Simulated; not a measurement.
**Cost against accuracy in the optics of Be2C**

How far do the settings move the optical read-outs of Be2C? The cell comes from an older database entry, whose edges can differ from later determinations, mostly by under a per cent.

Program: an electronic-structure code. Level of theory: DFT, PBE, plane-wave PAW, default files, scalar-relativistic, independent-particle optical response without local fields. Results are calculated unless marked as measured.

Report form: the programs' logs are mostly left out.

The database entry behind the starting cell differs from later determinations by our own check (0.1 to 0.3 % short, probably kX units), so it need not match the best structure at ambient conditions.

## 1. The structure

It takes space group Fm-3m (No. 225, cubic). Conventional cell: a = 4.330 Å, b = 4.330 Å, c = 4.330 Å, α = 90.00°, β = 90.00°, γ = 90.00°. Nearest to C lie 8 Be at 1.87 Å. Be has 4 C at 1.87 Å nearest. Farther neighbours are not listed.

## 2. Spectrum

The spectrum is a sum over vertical transitions between filled and empty bands at the fixed density, so many empty bands are needed.

input.yaml

```yaml
crystal:
  lattice:
    - [0.0, 2.165, 2.165]
    - [2.165, 0.0, 2.165]
    - [2.165, 2.165, 0.0]
  atoms:
    - { symbol: C, position: [0.0, 0.0, 0.0] }
    - { symbol: Be, position: [0.75, 0.75, 0.75] }
    - { symbol: Be, position: [0.25, 0.25, 0.25] }
kpoints:
  mp_grid: { grid: [9, 9, 9] }
scf:
  occupations: { method: fixed }
hamiltonian:
  xc: pbe
  pseudopotentials: { kind: paw }
output:
  optics:
    e_range: [0, 20]
    de: 0.05
    sigma: 0.1
    nscf_kmesh: { grid: [12, 12, 12] }
    bands: auto
```

Launch:

```console
dft run input.yaml --threads 2 --pin off --max-ram 5120MiB --backend cpu --events-out ev --progress --plain --runs-dir out
```

It took 6.7 s on 2 threads of Arm Neoverse V1, shared host; peak memory 0.48 GiB; 12 s of CPU time.

Read-outs, printed or worked out from the files:

| Quantity | Value |
| --- | --- |
| electronic dielectric constant ε∞, mean over x, y and z (by symmetry where fewer were run) | 7.245 |
| absorption onset, first axis (α over 10⁴ cm⁻¹, or the direct gap if that lies higher) | 4.135 eV |
| main peak of Im epsilon, first axis | 7.383 eV |
| least direct gap on the mesh | 4.135 eV |
| bands summed | 23 |
| spectra valid up to | 42.17 eV |
| program's estimate of the k-sum error in Im epsilon | 0.09 % |
| electrons in the f-sum | 7.421 |

Im ε, any direction against photon energy; read off at these points:

| photon energy (eV) | Im ε, any direction |
| --- | --- |
| 3.50 | 0 |
| 4.00 | 0.0148 |
| 4.50 | 2.02 |
| 5.00 | 2.85 |
| 5.50 | 3.50 |
| 6.00 | 5.62 |
| 6.50 | 9.84 |
| 7.00 | 23.3 |
| 7.40 | 36.6 |
| 7.50 | 30.7 |
| 8.00 | 14.8 |
| 8.50 | 10.7 |
| 9.00 | 8.76 |
| 9.50 | 6.86 |
| 10.00 | 5.74 |
| 10.50 | 5.31 |
| 11.00 | 4.30 |
| 11.50 | 3.49 |
| 12.00 | 2.85 |
| 12.50 | 2.38 |
| 13.00 | 2.05 |
| 13.50 | 1.65 |
| 14.00 | 1.41 |
| 14.50 | 1.24 |
| 15.00 | 1.09 |
| 15.50 | 0.952 |
| 16.00 | 0.784 |
| 16.50 | 0.696 |
| 17.00 | 0.633 |
| 17.50 | 0.553 |
| 18.00 | 0.481 |
| 18.50 | 0.456 |
| 19.00 | 0.355 |
| 19.50 | 0.329 |
| 20.00 | 0.304 |

The Im ε, any direction has its highest peak at 7.4 eV. 

## 3. A changed input

In this try the input is made faulty on purpose, to show what that does.

input.yaml: that of step 2 with these lines changed.

```diff
@@ -13,2 +13,4 @@
   occupations: { method: fixed }
+  n_extra_bands: 2
+  max_iter: 60
 hamiltonian:
@@ -22,2 +24,2 @@
     nscf_kmesh: { grid: [12, 12, 12] }
-    bands: auto
+    bands: scf
```

Run time: 2.9 s. Hardware: 2 threads; peak memory 0.3 GiB.

The run finished. A setting was moved off its sound value on purpose, so it serves as a test and not as the result.

The fault put into the input: too few empty bands for the window (output.optics.bands = "scf" and scf.n_extra_bands = 2).

The cure is to go back to the base run's input.

ε∞ goes from 7.25 to 5.99 and the least direct gap stays at 4.14 eV, in 44 % of the base run's time. This run lacks the estimate for the higher bands; the summed bands alone gave 7.24 in the other.

The runs together. Table of Im ε by photon energy; read off at these points:

```csv
photon energy (eV),sound run,this run
3.0,0,0
4.0,0.0148,-
5.0,2.85,-
6.0,5.62,-
7.0,23.3,-
7.4,36.6,-
8.0,14.8,-
9.0,8.76,-
10.0,5.74,-
11.0,4.30,-
12.0,2.85,-
13.0,2.05,-
14.0,1.41,-
15.0,1.09,-
16.0,0.784,-
17.0,0.633,-
18.0,0.481,-
19.0,0.355,-
20.0,0.304,-
```

## 4. Functional RPBE

The cell stays as it is, so only the potential changes with the functional.

This step: DFT, RPBE, plane-wave PAW, default files, scalar-relativistic, independent-particle optical response without local fields.

input.yaml: that of step 3 with these lines changed.

```diff
@@ -13,6 +13,4 @@
   occupations: { method: fixed }
-  n_extra_bands: 2
-  max_iter: 60
 hamiltonian:
-  xc: pbe
+  xc: rpbe
   pseudopotentials: { kind: paw }
@@ -24,2 +22,2 @@
     nscf_kmesh: { grid: [12, 12, 12] }
-    bands: scf
+    bands: auto
```

Wall time 6.2 s (2 threads); peak memory 0.46 GiB; 12 s of CPU time.

This step gave:

```
electronic dielectric constant ε∞, mean over x, y and z (by symmetry where fewer were run) : 7.224
absorption onset, first axis (α over 10⁴ cm⁻¹, or the direct gap if that lies higher)      : 4.194 eV
main peak of Im epsilon, first axis                                                        : 7.381 eV
least direct gap on the mesh                                                               : 4.194 eV
spectra valid up to                                                                        : 42.20 eV
program's estimate of the k-sum error in Im epsilon                                        : 0.1 %
electrons in the f-sum                                                                     : 7.428
```

The runs together. Table of Im ε by photon energy; read off at these points:

```csv
photon energy (eV),base run,functional RPBE
3.50,0,0
4.00,0.0148,0.00137
4.50,2.02,1.85
5.00,2.85,2.75
5.50,3.50,3.43
6.00,5.62,5.64
6.50,9.84,9.60
7.00,23.3,23.0
7.40,36.6,37.3
7.50,30.7,31.2
8.00,14.8,14.9
8.50,10.7,10.8
9.00,8.76,8.81
9.50,6.86,6.90
10.00,5.74,5.78
10.50,5.31,5.35
11.00,4.30,4.31
11.50,3.49,3.52
12.00,2.85,2.87
12.50,2.38,2.38
13.00,2.05,2.06
13.50,1.65,1.65
14.00,1.41,1.42
14.50,1.24,1.24
15.00,1.09,1.10
15.50,0.952,0.963
16.00,0.784,0.788
16.50,0.696,0.695
17.00,0.633,0.640
17.50,0.553,0.558
18.00,0.481,0.483
18.50,0.456,0.455
19.00,0.355,0.375
19.50,0.329,0.326
20.00,0.304,0.304
```

ε∞ goes from 7.25 to 7.22, the least direct gap goes from 4.14 to 4.19 eV, the onset goes from 4.14 to 4.19 eV and the main peak stays at 7.38 eV, at about the same cost.

## 5. Settings drawn wide

A setting or two is moved away from the usual value to see whether the spectrum cares.

This step: DFT, PBE, plane-wave PAW, default files, scalar-relativistic, independent-particle optical response without local fields.

input.yaml: that of step 4 with these lines changed.

```diff
@@ -9,2 +9,3 @@
     - { symbol: Be, position: [0.25, 0.25, 0.25] }
+  symmetry: { detect: false }
 kpoints:
@@ -13,4 +14,5 @@
   occupations: { method: fixed }
+  mixing: { algorithm: anderson, beta: 0.5, ndim: 16 }
 hamiltonian:
-  xc: rpbe
+  xc: pbe
   pseudopotentials: { kind: paw }
```

Wall time 1.9 min (2 threads); peak memory 1.3 GiB.

The run was cut off at the time limit after its SCF cycle had converged; no result of it is taken.

The program's message: “Error: SIGTERM received: cancelled by the caller after 257 completed k-points of the optical sum inside the mesh's cells, in an analysis behind the self-consistent cycle: that cycle's result was repor …”

## 6. Settings drawn wide

Against the failed run before it, this one has the symmetry setting, the mixing and the functional changed.

A run with unusual but legal settings.

This step: DFT, RPBE, plane-wave PAW, default files, scalar-relativistic, independent-particle optical response without local fields.

input.yaml: that of step 5 with these lines changed.

```diff
@@ -9,10 +9,8 @@
     - { symbol: Be, position: [0.25, 0.25, 0.25] }
-  symmetry: { detect: false }
 kpoints:
-  mp_grid: { grid: [9, 9, 9] }
+  mp_grid: { grid: [9, 9, 9], shift: [0.5, 0.5, 0.5] }
 scf:
   occupations: { method: fixed }
-  mixing: { algorithm: anderson, beta: 0.5, ndim: 16 }
 hamiltonian:
-  xc: pbe
+  xc: rpbe
   pseudopotentials: { kind: paw }
```

Elapsed: 29 s, on 2 threads; peak memory 0.55 GiB; 38 s of CPU time.

The runs together. The Im ε by photon energy; read off at these points:

```
photon energy (eV)  base run  settings drawn wide
              3.50         0                    0
              4.00    0.0148              0.00136
              4.50      2.02                 1.85
              5.00      2.85                 2.75
              5.50      3.50                 3.43
              6.00      5.62                 5.64
              6.50      9.84                 9.60
              7.00      23.3                 22.9
              7.40      36.6                 37.3
              7.50      30.7                 31.2
              8.00      14.8                 14.9
              8.50      10.7                 10.8
              9.00      8.76                 8.81
              9.50      6.86                 6.90
             10.00      5.74                 5.78
             10.50      5.31                 5.35
             11.00      4.30                 4.31
             11.50      3.49                 3.52
             12.00      2.85                 2.87
             12.50      2.38                 2.38
             13.00      2.05                 2.06
             13.50      1.65                 1.66
             14.00      1.41                 1.42
             14.50      1.24                 1.24
             15.00      1.09                 1.10
             15.50     0.952                0.963
             16.00     0.784                0.788
             16.50     0.696                0.695
             17.00     0.633                0.640
             17.50     0.553                0.558
             18.00     0.481                0.483
             18.50     0.456                0.456
             19.00     0.355                0.375
             19.50     0.329                0.326
             20.00     0.304                0.304
```

ε∞ goes from 7.25 to 7.22, the least direct gap goes from 4.14 to 4.19 eV, the onset goes from 4.14 to 4.19 eV and the main peak stays at 7.38 eV, at 4.4 times the base run's time.

## 7. Runs side by side

Missteps, static runs and runs along another axis are left out of this table.

Times are for 2 threads of Arm Neoverse V1, shared host. The series side by side:

| no. | run | absorption onset, first axis (α over 10⁴ cm⁻¹, or the direct gap if that lies higher) (eV) | electronic dielectric constant ε∞, mean over x, y and z (by symmetry where fewer were run) | main peak of Im epsilon, first axis (eV) | time | memory (GiB) |
| --- | --- | --- | --- | --- | --- | --- |
| 1 | spectrum | 4.135 | 7.245 | 7.383 | 6.7 s | 0.48 |
| 2 | functional RPBE | 4.194 | 7.224 | 7.381 | 6.2 s | 0.46 |
| 3 | settings drawn wide | 4.194 | 7.224 | 7.381 | 29 s | 0.55 |

## 8. Results

```yaml
electronic_dielectric_constant_eps_infinity_mean_over_x_y_and_z_by_symmetry_where_fewer_were_run_independent_particles: 7.25
absorption_onset_first_axis_alpha_over_1e4_cm_minus1_or_the_direct_gap_if_that_lies_higher: 4.14 eV
main_peak_of_im_epsilon_first_axis: 7.38 eV
```

What this shows: ε∞ changes by under 1 % in “settings drawn wide” and “functional RPBE”. Lines 0.1 eV wide carry a tail of absorption under the direct gap, past the threshold already at 4.08 eV. Excitons and phonon-assisted transitions are missing, and so are local fields; PBE gaps are as a rule too small, which pulls the onset down and ε∞ up. In the base run ε includes the program's bounded estimate of what the bands above those summed add. Besides steps told in other documents, this task had 1 step that ran out of time; those not told in a step above aren't shown.

[Logs are printed without paths, hosts, clocks, repeated set-up lines and the standing remarks that a program may print on its own settings, such as how far it seeks lower states.]

[Hosts, paths, dates, database ids (printed as entryN), source tags and the programs' standing remarks are cut or masked in the printed files.]
